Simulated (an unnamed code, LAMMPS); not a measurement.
## Molecular dynamics of liquid Li2CO3 at 1100 K (114 atoms)

Wanted: a short trajectory of liquid Li2CO3 at 1100 K (114 atoms) with its pair distributions.

Main program and level: unnamed code; Kohn-Sham DFT, r2SCAN, PAW (set soft_2), plane waves.

## Step 1: Starting point

The cell holds 114 atoms: 19 C, 57 O and 38 Li. Its edges and angles: a = 10.916 Å, b = 10.916 Å, c = 10.916 Å, α = 90.0°, β = 90.0°, γ = 90.0°. 38 Li+, 19 CO3 2- placed at random, at 1.79 g/cm³; overlaps pushed apart, then 10 ps at 1500 K with harmonic planar carbonate ions with charges +1 on C and -1 on O; Joung-Cheatham ions (J. Phys. Chem. B 112, 9020 (2008)); charges of ions scaled by 0.8. Snapshot after 20 ps at 1100 K and fixed volume.

Before any run, some limits are plain. The network of bonds at the start is that of the classical potential that made the cell. The Brillouin zone is sampled at Γ only, in a cell whose shortest periodic width is 11 Å.

## Step 2: Making the structure

A classical potential makes the cell.

This step: classical MD, harmonic planar carbonate ions with charges +1 on C and -1 on O; Joung-Cheatham ions (J. Phys. Chem. B 112, 9020 (2008)); charges of ions scaled by 0.8 (LAMMPS 22 Jul 2025 - Update 4).

Contents of in.lmp:

```
# liquid Li2CO3
units real
atom_style full
boundary p p p
bond_style harmonic
angle_style harmonic
dihedral_style opls
improper_style harmonic
special_bonds lj 0 0 0.5 coul 0 0 0.75
read_data data.lmp
neigh_modify delay 0 every 1 check yes one 4000
comm_modify cutoff 12.0
timestep 0.5
thermo_style custom step time temp pe press density
thermo_modify norm yes
# push overlapping molecules apart
pair_style soft 2.6
pair_coeff * * 0.0
variable a equal ramp(1,60)
fix ad all adapt 1 pair soft a * * v_a
velocity all create 1500 476796 mom yes dist gaussian
fix lim all nve/limit 0.03
fix lan all langevin 1500 1500 50 476797 zero yes
thermo 1000
run 3000 post no
unfix ad
pair_style lj/cut/coul/long 9.0
pair_modify mix arithmetic tail yes
pair_coeff 1 1 0.0860 3.4000   # C
pair_coeff 2 2 0.1553 3.1660   # O
pair_coeff 3 3 0.3367 1.4094   # Li
kspace_style pppm 1.0e-4
thermo 100
minimize 1e-5 1e-3 300 3000
# [... 15 lines left out ...]
compute msd all msd com yes
thermo 5000
fix md all nvt temp 1100 1100 100
run 20000 post no
print "== T1100: mean square displacement over the hold $(c_msd[4]:%.2f) A^2"
unfix md
uncompute msd
write_dump all custom T1100.dump id type xs ys zs modify sort id
```

Started as:

```bash
lmp -in in.lmp -log none -nocite
```

What it wrote:

```text
LAMMPS (22 Jul 2025 - Update 4)
Reading data file ...
  orthogonal box = (0 0 0) to (10.9164 10.9164 10.9164)
  114 atoms
  orthogonal box = (0 0 0) to (10.9164 10.9164 10.9164)
  57 bonds
  57 angles
  19 impropers
   Step          Time           Temp          PotEng         Press         Density
         0   0              1500           0.1630896      20909.353      1.792001
      1000   500            1607.4379      4.2892072      82287.258      1.792001
      2000   1000           1751.4833      5.0341696      125144.12      1.792001
      3000   1500           1531.5363      4.5972841      137094.34      1.792001
3000 steps with 114 atoms
PPPM initialization ...
  G vector (1/distance) = 0.31539009
  grid = 8 8 8
  estimated relative force accuracy = 5.6589986e-05
   Step          Time           Temp          PotEng         Press         Density
      3000   1500           1531.5363     -24.797837      184893.12      1.792001
      3100   1550           1531.5363     -62.334118     -1389.1554      1.792001
      3200   1600           1531.5363     -62.927268     -8407.7709      1.792001
      3203   1601.5         1531.5363     -62.930126     -8202.5914      1.792001
203 steps with 114 atoms
Minimization stats:
  Stopping criterion = energy tolerance
  Energy initial, next-to-last, final =
     -24.7978372267128  -62.9296147942229  -62.9301256663852
  Force two-norm initial, final = 1873.3539 10.191965
  Iterations, force evaluations = 203 370
   Step          Time           Temp          PotEng         Press         Density
         0   0              1500          -62.930126     -8575.8574      1.792001
      1000   500            1484.9871     -58.369457      24389.742      1.792001
      2000   1000           1600.4339     -58.31781       8773.5774      1.792001
2000 steps with 114 atoms
   Step          Time           Temp          PotEng         Press         Density
      2000   1000           1600.4339     -58.31781       8773.5774      1.792001
[... 5 lines left out ...]
10000 steps with 114 atoms
   Step          Time           Temp          PotEng         Press         Density
[... 4 lines left out ...]
5000 steps with 114 atoms
   Step          Time           Temp          PotEng         Press         Density
[... 2 lines left out ...]
     25000   24000          1044.9542     -59.402266      3153.1356      1.792001
     30000   29000          1246.269      -59.400558      3653.615       1.792001
     35000   34000          997.29985     -58.987554      14010.603      1.792001
     37000   36000          972.18106     -59.357379      4298.0382      1.792001
20000 steps with 114 atoms
== T1100: mean square displacement over the hold 24.15 A^2
```

The input also reads data.lmp (atoms, bonds and types; not printed here).

## Step 3: Single point at the start

The forces at the start show how far the geometry lies from a minimum of this functional.

Contents of input.yaml:

```yaml
crystal:
  lattice:
    - [10.9164, 0.0, 0.0]
    - [0.0, 10.9164, 0.0]
    - [0.0, 0.0, 10.9164]
  atoms:
    - { symbol: C, position: [0.89497, 0.72218, 0.837] }
    - { symbol: O, position: [0.95071, 0.68244, 0.74195] }
    - { symbol: O, position: [0.85196, 0.81765, 0.83497] }
    - { symbol: O, position: [0.83931, 0.65342, 0.90593] }
    - { symbol: C, position: [0.97156, 0.10052, 0.70965] }
    - { symbol: O, position: [0.97993, 0.1642, 0.61143] }
    - { symbol: O, position: [0.87416, 0.11484, 0.76424] }
    - { symbol: O, position: [0.0635, 0.03486, 0.73938] }
    - { symbol: C, position: [0.23655, 0.72223, 0.92366] }
    - { symbol: O, position: [0.34756, 0.74314, 0.94996] }
    - { symbol: O, position: [0.18821, 0.62255, 0.90726] }
    - { symbol: O, position: [0.18266, 0.82182, 0.89784] }
    - { symbol: C, position: [0.406, 0.89295, 0.28666] }
    - { symbol: O, position: [0.46416, 0.88871, 0.39221] }
    - { symbol: O, position: [0.40669, 0.97822, 0.21885] }
    - { symbol: O, position: [0.3346, 0.79725, 0.25614] }
    - { symbol: C, position: [0.18602, 0.68827, 0.53814] }
    - { symbol: O, position: [0.09903, 0.69634, 0.45679] }
    - { symbol: O, position: [0.19258, 0.76002, 0.62798] }
    - { symbol: O, position: [0.28525, 0.66635, 0.49242] }
    - { symbol: C, position: [0.01002, 0.64162, 0.17766] }
    - { symbol: O, position: [0.12034, 0.64709, 0.1861] }
    - { symbol: O, position: [0.9795, 0.53173, 0.16474] }
    - { symbol: O, position: [0.93253, 0.72992, 0.1706] }
    - { symbol: C, position: [0.08616, 0.0015, 0.13312] }
    - { symbol: O, position: [0.18192, 0.0511, 0.07956] }
    - { symbol: O, position: [0.97689, 0.02612, 0.07632] }
    - { symbol: O, position: [0.07378, 0.01966, 0.24788] }
    - { symbol: C, position: [0.40907, 0.37581, 0.03243] }
    - { symbol: O, position: [0.3882, 0.35575, 0.92383] }
    - { symbol: O, position: [0.45058, 0.28819, 0.09747] }
    - { symbol: O, position: [0.43312, 0.48877, 0.07053] }
    - { symbol: C, position: [0.58156, 0.66928, 0.68187] }
    - { symbol: O, position: [0.54612, 0.76972, 0.62794] }
    - { symbol: O, position: [0.53523, 0.63172, 0.7825] }
    - { symbol: O, position: [0.68153, 0.61258, 0.64926] }
    - { symbol: C, position: [0.43822, 0.25715, 0.5245] }
    - { symbol: O, position: [0.42001, 0.17778, 0.44435] }
    - { symbol: O, position: [0.33596, 0.29722, 0.56969] }
    - { symbol: O, position: [0.54324, 0.29561, 0.55897] }
    - { symbol: C, position: [0.68606, 0.34517, 0.88913] }
    - { symbol: O, position: [0.7019, 0.43858, 0.96094] }
    - { symbol: O, position: [0.67036, 0.24293, 0.93693] }
    - { symbol: O, position: [0.64925, 0.36131, 0.78787] }
    - { symbol: C, position: [0.61851, 0.88642, 0.08417] }
    - { symbol: O, position: [0.52714, 0.91118, 0.01036] }
    - { symbol: O, position: [0.62819, 0.76394, 0.0905] }
    - { symbol: O, position: [0.72962, 0.94347, 0.07159] }
    - { symbol: C, position: [0.88365, 0.42757, 0.51508] }
    - { symbol: O, position: [0.98962, 0.47073, 0.5398] }
    - { symbol: O, position: [0.82433, 0.35519, 0.57786] }
    - { symbol: O, position: [0.84209, 0.46288, 0.42174] }
    - { symbol: C, position: [0.18695, 0.35538, 0.3164] }
    - { symbol: O, position: [0.12689, 0.29363, 0.38995] }
    - { symbol: O, position: [0.20579, 0.29979, 0.22046] }
    - { symbol: O, position: [0.25634, 0.45486, 0.33278] }
    - { symbol: C, position: [0.77815, 0.19386, 0.28369] }
    - { symbol: O, position: [0.80888, 0.29081, 0.2301] }
    - { symbol: O, position: [0.86983, 0.13997, 0.29996] }
    - { symbol: O, position: [0.6865, 0.19166, 0.35283] }
    - { symbol: C, position: [0.05336, 0.35895, 0.88076] }
    - { symbol: O, position: [0.13617, 0.36965, 0.78849] }
    - { symbol: O, position: [0.07832, 0.34121, 0.98733] }
    - { symbol: O, position: [0.95829, 0.41847, 0.86439] }
    - { symbol: C, position: [0.38365, 0.05627, 0.75805] }
    - { symbol: O, position: [0.30833, 0.07849, 0.83902] }
    - { symbol: O, position: [0.48467, 0.11407, 0.74279] }
    - { symbol: O, position: [0.34295, 0.98682, 0.66873] }
    - { symbol: C, position: [0.84645, 0.85666, 0.42756] }
    - { symbol: O, position: [0.94165, 0.91989, 0.42709] }
    - { symbol: O, position: [0.75765, 0.85681, 0.34833] }
    - { symbol: O, position: [0.81931, 0.8065, 0.52522] }
    - { symbol: C, position: [0.59528, 0.53354, 0.30914] }
    - { symbol: O, position: [0.51373, 0.44641, 0.32447] }
    - { symbol: O, position: [0.61661, 0.58792, 0.40463] }
    - { symbol: O, position: [0.65867, 0.54259, 0.22443] }
    - { symbol: Li, position: [0.02059, 0.82692, 0.29863] }
    - { symbol: Li, position: [0.24894, 0.13072, 0.61492] }
    [... 30 atom lines left out ...]
    - { symbol: Li, position: [0.02514, 0.53591, 0.36362] }
    - { symbol: Li, position: [0.69274, 0.36421, 0.37445] }
    - { symbol: Li, position: [0.36018, 0.81988, 0.56853] }
    - { symbol: Li, position: [0.60477, 0.34859, 0.06734] }
    - { symbol: Li, position: [0.10186, 0.30972, 0.59143] }
    - { symbol: Li, position: [0.621, 0.4382, 0.6317] }
kpoints:
  mp_grid: { grid: [1, 1, 1] }
hamiltonian:
  xc: r2scan
scf:
  occupations: { method: fermi_dirac, width: 0.025 }
output:
  forces: true
  stress: true
```

Started as:

```bash
dft run input.yaml --threads 4 --pin off --max-ram 8192MiB --backend cpu --events-out ev --progress --plain --runs-dir out
```

What it wrote:

```text
Engine: dft, aarch64-unknown-linux-gnu
Pseudopotentials: kind: paw
Pseudopotential: C, paw, valence charge 4, recommended cutoff 500 eV (meta_gga), C.paw
Pseudopotential: O, paw, valence charge 6, recommended cutoff 500 eV (meta_gga), O.paw
Pseudopotential: Li, paw, valence charge 3, recommended cutoff 500 eV (meta_gga), Li.paw
[... 6 lines on functional and potentials left out ...]
Crystal: 114 atoms, lattice volume = 1300.883 Å³
Basis set: ecut = 500 eV, 33059 PW (Γ), exchange–correlation on 320×320×320 points (64 copies of the dense FFT grid, shifted against one another)
Bands: 380, of which v1, the nominal top of the filled ones, is band 266 counted from 1 (265 counted from 0)
Symmetry: 1 space group operations
Space group: P1 (ITA 1), of the structure as read, at distance tolerance 1.1e-4 Å
k-points: 1
[... 9 lines on functional and potentials left out ...]
Initial density: superposition of atomic densities (neutral atoms: chi_scale 0, normalization atom), corrected by the library's trained network
Initial wavefunctions: pseudopotential atomic-orbital guess
Functional: x = r2scan, c = r2scan; τ floored in thin density (d = 2e-4 eV/Å³)
SCF iter   1: F=—  HF=-45027.068610 eV  |F-HF|=—  |Δ(HF+E_count)|=         —  Δρ=9.78e-3  dr2=1.28e0  dr2_τ=1.18e1  ethr=1.77e-3  ⟨swp⟩=6.0  Hψ=1617  notcnv=0  defer=56
preconditioner: auto → Resta (q_TF=auto, 2.351 Å⁻¹)  ε∞=2.7  [insulator: Δε(μ)=2.514 eV  Ē_g=16.027 eV  σ=0.025 eV  W_gap=1.00  n_scr=256 (ndim 8)  ℏωp=21.0 eV  f_vac=0.163  D(μ)=0.00/eV (n_scr^D=0)  ε∞_Penn≈2.7]
SCF iter   2: F=—  HF=-45029.012651 eV  |F-HF|=—  |Δ(HF+E_count)|=    1.94e0  Δρ=4.63e-3  dr2=1.62e-1  dr2_τ=3.97e-2  ethr=2.41e-4  ⟨swp⟩=2.0  Hψ=669  notcnv=0  defer=110
SCF iter   3: F=—  HF=-45028.989389 eV  |F-HF|=—  |Δ(HF+E_count)|=   2.33e-2  Δρ=1.70e-3  dr2=3.89e-2  dr2_τ=2.67e-3  ethr=3.04e-5  ⟨swp⟩=2.0  Hψ=443  notcnv=0  defer=38
automatic band count: iteration 3 solves 308 bands in place of 380: the levels show a gap, and the empty bands left out lie too high to hold charge; the band table lists the bands solved (type scf.n_extra_bands for more)
SCF iter   4: F=—  HF=-45028.983400 eV  |F-HF|=—  |Δ(HF+E_count)|=   5.99e-3  Δρ=5.12e-4  dr2=4.10e-3  dr2_τ=5.02e-4  ethr=7.31e-6  ⟨swp⟩=2.0  Hψ=454  notcnv=0  defer=38
SCF iter   5: F=—  HF=-45028.983614 eV  |F-HF|=—  |Δ(HF+E_count)|=   2.14e-4  Δρ=2.74e-4  dr2=9.16e-4  dr2_τ=1.18e-4  ethr=7.70e-7  ⟨swp⟩=2.0  Hψ=575  notcnv=0  defer=38
SCF iter   6: F=—  HF=-45028.983683 eV  |F-HF|=—  |Δ(HF+E_count)|=   6.86e-5  Δρ=9.29e-5  dr2=1.10e-4  dr2_τ=1.23e-5  ethr=1.72e-7  ⟨swp⟩=2.0  Hψ=487  notcnv=0  defer=38
SCF iter   7: F=—  HF=-45028.983736 eV  |F-HF|=—  |Δ(HF+E_count)|=   5.27e-5  Δρ=3.63e-5  dr2=1.48e-5  dr2_τ=2.00e-6  ethr=2.07e-8  ⟨swp⟩=2.0  Hψ=533  notcnv=0  defer=38
SCF iter   8: F=—  HF=-45028.983795 eV  |F-HF|=—  |Δ(HF+E_count)|=   5.98e-5  Δρ=1.23e-5  dr2=2.29e-6  dr2_τ=2.58e-7  ethr=2.78e-9  ⟨swp⟩=2.0  Hψ=497  notcnv=0  defer=38
SCF iter   9: F=—  HF=-45028.983797 eV  |F-HF|=—  |Δ(HF+E_count)|=   1.76e-6  Δρ=5.05e-6  dr2=3.77e-7  dr2_τ=3.77e-8  ethr=4.30e-10  ⟨swp⟩=2.0  Hψ=483  notcnv=0  defer=38
SCF iter  10: F=—  HF=-45028.983797 eV  |F-HF|=—  |Δ(HF+E_count)|=   3.03e-7  Δρ=3.35e-6  dr2=1.33e-7  dr2_τ=1.81e-8  ethr=1.88e-11  ⟨swp⟩=4.0  Hψ=1028  notcnv=0
SCF iter  11: F=-45028.983797 eV  HF=-45028.983797 eV  |F-HF|=1.12e-8  |Δ(HF+E_count)|=   2.45e-8  Δρ=7.43e-7  dr2=8.25e-9  dr2_τ=7.82e-10  ethr=1.88e-11  ⟨swp⟩=4.0  Hψ=977  notcnv=0
SCF 1 converged in 11 iterations: F = -45028.983797 eV  dr2 = 8.25e-9
  greatest PAW one-centre occupation: 0.999 electrons in one spin orbital (limit 2), on the Li atom at site 111 (counted from 0), in its partial waves of l = 0
SCF converged after 11 iterations
Free energy (F): -45028.983797 eV
Harris-Foulkes:  -45028.983797 eV  (|F-HF|=1.12e-8)
Internal energy: -45028.983797 eV  (E = F + TS)
E sigma→0 (E₀):  -45028.983797 eV
Fermi energy:    3.375503 eV
--- Per-component energies (eV) ---
  E_band       = -6401.225514
  E_kinetic    = 12723.093314
  E_local      = -39807.731712  (includes V_loc(G=0)·N_el)
  E_nonlocal   = 1983.778724
  E_hartree    = 14467.927241
  E_xc         = -5473.365097
  E_vxc        = -7873.088354  (∫ρ·V_xc dr)
  E_paw        = -11903.709666  (= ΣΔE_a)
  E_vpaw       = -2890.348604  (= ΣTr[D̂ρ^β])
  E_aug_tail   = 0.056633  (compensation charges beyond the density's cutoff)
  E_vtau       = 527.163037  (kinetic-family band-sum trace: ∫τ·v_τ [+ j·A + Jᵃ·Aᵃ] dr)
  E_ewald      = -17016.741902
  E_core_change = -2.291333  (= ΣΔE_core)
  E_smearing   = -0.000000  (= −TS)
  E_closure    = -0.000000  (closes the sum)
  Σ components = -45028.983797   (vs F -45028.983797, Δ=0.00e0)
--- Forces (eV/Å), atoms counted from 1 ---
  atom   1  C      0.84411427    -6.22294876    -4.92282948
  atom   2  O      2.51706877    -1.19260635    -0.82240821
  atom   3  O     -2.30847670    14.16006843    -0.05213391
  atom   4  O     -1.31174323    -6.43010317     5.74196007
  atom   5  C      3.34683966    -0.30223891    -2.49452276
  atom   6  O      1.72443499     0.92464576    -1.97805116
  atom   7  O     -3.65897330    -0.14933082     3.50320849
  atom   8  O     -0.27525902    -1.05655052     1.12382030
  atom   9  C      0.06837364     2.99547053    -1.64604054
  atom  10  O      3.26243693    -1.49299448     1.61883921
  atom  11  O     -0.66685604    -3.37284699     0.60923668
  atom  12  O     -2.38989889     1.67235800    -0.02962860
  atom  13  C     -0.84032710    -7.06225328     5.28637950
  atom  14  O     -0.12330715     0.54959561    -1.12984026
[...]
atom 113  Li    -0.15643892     1.24423916    -0.30525384
  atom 114  Li     1.02197825    -0.08523364    -0.42791885
  max |Σ_I F_I| component: 3.11e-4 eV/Å
--- Stress (GPa, compression-positive) ---
        3.304282      -2.604598      -0.896284
       -2.604601       3.859595      -2.029225
       -0.896284      -2.029223       7.522237
  P = ⅓ Tr σ = 4.8954 GPa (48.954 kbar)
```

It took 44 s on 4 threads of Arm Neoverse V1, shared host; peak memory 3.3 GiB; 2.9 min of CPU time.

The column dr2 measures how far the density is from self-consistency, as an energy; F and HF (Harris–Foulkes) agree once it is small.

Read from the output:

```
free energy            : -45028.9838 eV
free energy per atom   : -394.9911 eV/atom
SCF cycles             : 11
pressure               : 4.895 GPa
r.m.s. force component : 2.512 eV/Å
longest force          : 14.35 eV/Å
Fermi energy           : 3.376 eV
```

The r.m.s. force component of 2.5 eV/Å and the pressure of 4.9 GPa set the starting point.

Neighbours are counted within 2.58 Å (O-Li), 1.73 Å (O-C).

Length of the force by element and coordination:

| element | coordination | atoms | mean length of the force (eV/Å) | spread | least | most |
| --- | --- | --- | --- | --- | --- | --- |
| C | all | 19 | 5.25 | 2.45 | 1.70 | 9.41 |
| Li | all | 38 | 0.793 | 0.372 | 0.169 | 1.49 |
| Li | 2 | 2 | 0.503 | 0.064 | 0.439 | 0.567 |
| Li | 3 | 5 | 0.470 | 0.200 | 0.169 | 0.714 |
| Li | 4 | 14 | 0.862 | 0.354 | 0.410 | 1.49 |
| Li | 5 | 17 | 0.866 | 0.380 | 0.213 | 1.42 |
| O | all | 57 | 4.25 | 2.85 | 0.958 | 14.3 |
| O | 2 | 2 | 4.21 | 1.53 | 2.67 | 5.74 |
| O | 3 | 15 | 4.23 | 3.21 | 1.02 | 14.3 |
| O | 4 | 32 | 4.14 | 2.79 | 0.958 | 12.1 |
| O | 5 | 8 | 4.75 | 2.53 | 1.59 | 10.2 |

(Part 1 of 3 ends here.)

[Logs are printed without paths, hosts, clocks, repeated set-up lines and the standing remarks that a program may print on its own settings, such as how far it seeks lower states.]

[Hosts, paths, dates, database ids (printed as entryN), source tags and the programs' standing remarks are cut or masked in the printed files.]
